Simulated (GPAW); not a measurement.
# CsPbCl3: convergence and level of theory in optics, part 2 of 2

How far do the settings move the optical read-outs of CsPbCl3?

GPAW 26.7.0; DFT, LDA, plane-wave PAW (GPAW data sets), scalar-relativistic, RPA, optical limit.

So far, electronic dielectric constant ε∞, mean over x, y and z (by symmetry where fewer were run): step 4 (dielectric function, RPA) 4.26.

## Step 6: Long-range kernel, α = 0.8 with scissors of 1.5 eV (continued)

Level of this step: DFT, LDA, plane-wave PAW (GPAW data sets), scalar-relativistic, linear-response TDDFT with the long-range kernel, α = 0.8, optical limit (GPAW).

The Im ε has structure finer than the step of the table below, so its rows give means over 0.5 eV, whole bins alone (the curve runs from 0 to 21.0 eV). Peaks (eV: height): base run 2.28: 2.93, 2.86: 4.68, 3.43: 4.99, 4.24: 3.86, 4.89: 3.55, 5.51: 3.44, 6.66: 2.52; long-range kernel, α = 0.8 with scissors of 1.5 eV 3.18: 2.00, 3.76: 5.04, 4.33: 7.75, 4.89: 7.20, 5.56: 4.96, 9.28: 2.63, 12.42: 2.24.

The runs together. Im ε against photon energy; means over each step:

| photon energy (eV) | base run | long-range kernel, α = 0.8 with scissors of 1.5 eV |
| --- | --- | --- |
| 0.5 | 0.0249 | 0.00984 |
| 1.0 | 0.0711 | 0.0214 |
| 1.5 | 0.513 | 0.0373 |
| 2.0 | 0.994 | 0.0646 |
| 2.5 | 1.60 | 0.134 |
| 3.0 | 2.97 | 0.902 |
| 3.5 | 3.54 | 1.90 |
| 4.0 | 2.85 | 2.79 |
| 4.5 | 3.01 | 4.53 |
| 5.0 | 3.03 | 4.77 |
| 5.5 | 2.99 | 3.77 |
| 6.0 | 2.23 | 3.44 |
| 6.5 | 2.12 | 3.32 |
| 7.0 | 1.83 | 3.13 |
| 7.5 | 1.75 | 2.22 |
| 8.0 | 2.32 | 2.24 |
| 8.5 | 1.83 | 1.82 |
| 9.0 | 1.52 | 1.94 |
| 9.5 | 1.15 | 2.35 |
| 10.0 | 1.16 | 1.78 |
| 10.5 | 1.35 | 1.47 |
| 11.0 | 1.89 | 1.15 |
| 11.5 | 1.24 | 1.22 |
| 12.0 | 1.28 | 1.45 |
| 12.5 | 1.23 | 1.91 |
| 13.0 | 1.36 | 1.24 |
| 13.5 | 1.31 | 1.30 |
| 14.0 | 1.13 | 1.26 |
| 14.5 | 1.31 | 1.40 |
| 15.0 | 1.46 | 1.31 |
| 15.5 | 1.22 | 1.14 |
| 16.0 | 0.969 | 1.34 |
| 16.5 | 0.938 | 1.46 |
| 17.0 | 0.942 | 1.13 |
| 17.5 | 0.777 | 0.933 |
| 18.0 | 0.784 | 0.921 |
| 18.5 | 0.731 | 0.888 |
| 19.0 | 0.631 | 0.752 |
| 19.5 | 0.574 | 0.762 |
| 20.0 | 0.579 | 0.692 |
| 20.5 | 0.538 | 0.609 |

ε∞ goes from 4.26 to 4.01 and the main peak, at 3.45 eV before, now lies at 4.32 eV, at about the same cost with the bands' step included (this step alone took 23 s, against 23 s). Kernel and scissors change together here, so their effects are mixed.

## Step 7: Broadening, 0.5 eV

Only the lines' width or shape changes, not the transitions.

This step: DFT, LDA, plane-wave PAW (GPAW data sets), scalar-relativistic, RPA, optical limit (GPAW 26.7.0).

Input file df.py:

```python
from gpaw.response.df import DielectricFunction

df = DielectricFunction('full.gpw', frequencies={'type': 'nonlinear', 'domega0': 0.03, 'omega2': 8},
                        ecut=50,
                        eta=0.5,
                        nbands=78,
                        txt='df.txt')
for direction in ['x']:
    df.get_dielectric_function(xc='RPA', direction=direction, filename=f'df_{direction}.csv')
```

The run is started by

```sh
> OMP_NUM_THREADS=1 python df.py
```

Numbers of over 12 decimals in the logs are rounded to 6 here.

What it wrote:

```text
Using integrator: PointIntegrator
NonLinearFrequencyDescriptor(from 0.000 to 45.517 eV, 453 points)
Nonperiodic BCs:  [False False False]
Using integrator: PointIntegrator
NonLinearFrequencyDescriptor(from 0.000 to 45.517 eV, 453 points)
Nonperiodic BCs:  [False False False]

Calculating chi0 body with:
    Ground state adapter containing:
    Number of spins: 1
    Number of kpoints: 216
    Number of irreducible kpoints: 20
    Number of completely occupied states: 22
    Number of partially occupied states: 22

    Linear response parametrization:
    q_c: [0.0, 0.0, 0.0]
[...]
Calculating chi0 optical extensions with:
    Ground state adapter containing:
    Number of spins: 1
    Number of kpoints: 216
    Number of irreducible kpoints: 20
    Number of completely occupied states: 22
    Number of partially occupied states: 22

    Linear response parametrization:
    Number of frequency points: 453
    Planewave cutoff: 50.0
    Number of bands: 78
    Number of planewaves: 147
    Broadening (eta): 0.5
Integrating chi0 head and wings.

Symmetries of q_c:
    Direct symmetries (Uq -> q): 48
    Indirect symmetries (TUq -> q): 0
In total 48 allowed symmetries.

20 groups of equivalent kpoints. 90.740741% reduction.

Integral kind: spectral function wings
```

The job ended after 23 s (1 thread of Arm Neoverse V2, shared host; peak memory 0.74 GiB).

Numbers from this step:

| Property | Result |
| --- | --- |
| electronic dielectric constant ε∞, mean over x, y and z (by symmetry where fewer were run) | 4.208 |
| main peak of Im epsilon, first axis | 4.286 eV |

The Im ε has structure finer than the step of the table below, so its rows give means over 0.5 eV, whole bins alone (the curve runs from 0 to 21.0 eV). Peaks (eV: height): base run 2.28: 2.93, 2.86: 4.68, 3.43: 4.99, 4.24: 3.86, 4.89: 3.55, 5.51: 3.44, 6.66: 2.52; broadening, 0.5 eV 4.29: 2.75.

The runs together. Im ε against photon energy; means over each step:

| photon energy (eV) | base run | broadening, 0.5 eV |
| --- | --- | --- |
| 0.5 | 0.0249 | 0.113 |
| 1.0 | 0.0711 | 0.284 |
| 1.5 | 0.513 | 0.619 |
| 2.0 | 0.994 | 1.12 |
| 2.5 | 1.60 | 1.71 |
| 3.0 | 2.97 | 2.30 |
| 3.5 | 3.54 | 2.62 |
| 4.0 | 2.85 | 2.69 |
| 4.5 | 3.01 | 2.73 |
| 5.0 | 3.03 | 2.66 |
| 5.5 | 2.99 | 2.53 |
| 6.0 | 2.23 | 2.23 |
| 6.5 | 2.12 | 2.04 |
| 7.0 | 1.83 | 1.89 |
| 7.5 | 1.75 | 1.85 |
| 8.0 | 2.32 | 1.91 |
| 8.5 | 1.83 | 1.74 |
| 9.0 | 1.52 | 1.52 |
| 9.5 | 1.15 | 1.33 |
| 10.0 | 1.16 | 1.29 |
| 10.5 | 1.35 | 1.39 |
| 11.0 | 1.89 | 1.48 |
| 11.5 | 1.24 | 1.35 |
| 12.0 | 1.28 | 1.28 |
| 12.5 | 1.23 | 1.26 |
| 13.0 | 1.36 | 1.28 |
| 13.5 | 1.31 | 1.25 |
| 14.0 | 1.13 | 1.20 |
| 14.5 | 1.31 | 1.24 |
| 15.0 | 1.46 | 1.27 |
| 15.5 | 1.22 | 1.15 |
| 16.0 | 0.969 | 1.01 |
| 16.5 | 0.938 | 0.949 |
| 17.0 | 0.942 | 0.894 |
| 17.5 | 0.777 | 0.817 |
| 18.0 | 0.784 | 0.777 |
| 18.5 | 0.731 | 0.722 |
| 19.0 | 0.631 | 0.656 |
| 19.5 | 0.574 | 0.617 |
| 20.0 | 0.579 | 0.596 |
| 20.5 | 0.538 | 0.583 |

ε∞ goes from 4.26 to 4.21 and the main peak, at 3.45 eV before, now lies at 4.29 eV, at about the same cost with the bands' step included (this step alone took 23 s, against 23 s).

## Step 8: The ladder

Times include the step that made the bands; memory is that of the last step alone.

Times are for 1 thread of Arm Neoverse V2, shared host. The runs compared:

| no. | run | main peak of Im epsilon, first axis (eV) | electronic dielectric constant ε∞, mean over x, y and z (by symmetry where fewer were run) | time | memory (GiB) |
| --- | --- | --- | --- | --- | --- |
| 1 | dielectric function, RPA | 3.446 | 4.260 | 3.3 min | 0.74 |
| 2 | fewer bands | 3.447 | 4.216 | 3.1 min | 0.69 |
| 3 | long-range kernel, α = 0.8 with scissors of 1.5 eV | 4.322 | 4.009 | 3.3 min | 0.74 |
| 4 | broadening, 0.5 eV | 4.286 | 4.208 | 3.3 min | 0.74 |

## Step 9: What came out

```
electronic dielectric constant ε∞, mean over x, y and z (by symmetry where fewer were run) (RPA) : 4.26
main peak of Im epsilon, first axis                                                              : 3.45 eV
```

**Reading.** ε∞ moves most in “long-range kernel, α = 0.8 with scissors of 1.5 eV” (-6 %), “broadening, 0.5 eV” (-1 %) and “fewer bands” (-1 %). On the mesh the gap is 1.68 eV and the least direct gap 1.68 eV. In the base spectrum excitons and phonon-assisted transitions are missing; LDA gaps are as a rule too small, which pulls the onset down and ε∞ up, while the missing spin-orbit coupling works the other way with such heavy atoms. Long-range and bootstrap kernels model the attraction of electron and hole only roughly. Spin-orbit coupling is left out although heavy atoms are present. The sum runs over mesh points, so small or evenly spaced maxima can still be ripples of the mesh. The curves end at 21 eV, about where the summed bands run out.

[Machine, clock and banner lines and Python warnings are left out of the logs.]

[Logs are printed without paths, hosts, clocks, repeated set-up lines and the standing remarks that a program may print on its own settings, such as how far it seeks lower states.]

[Hosts, paths, dates, database ids (printed as entryN), source tags and the programs' standing remarks are cut or masked in the printed files.]
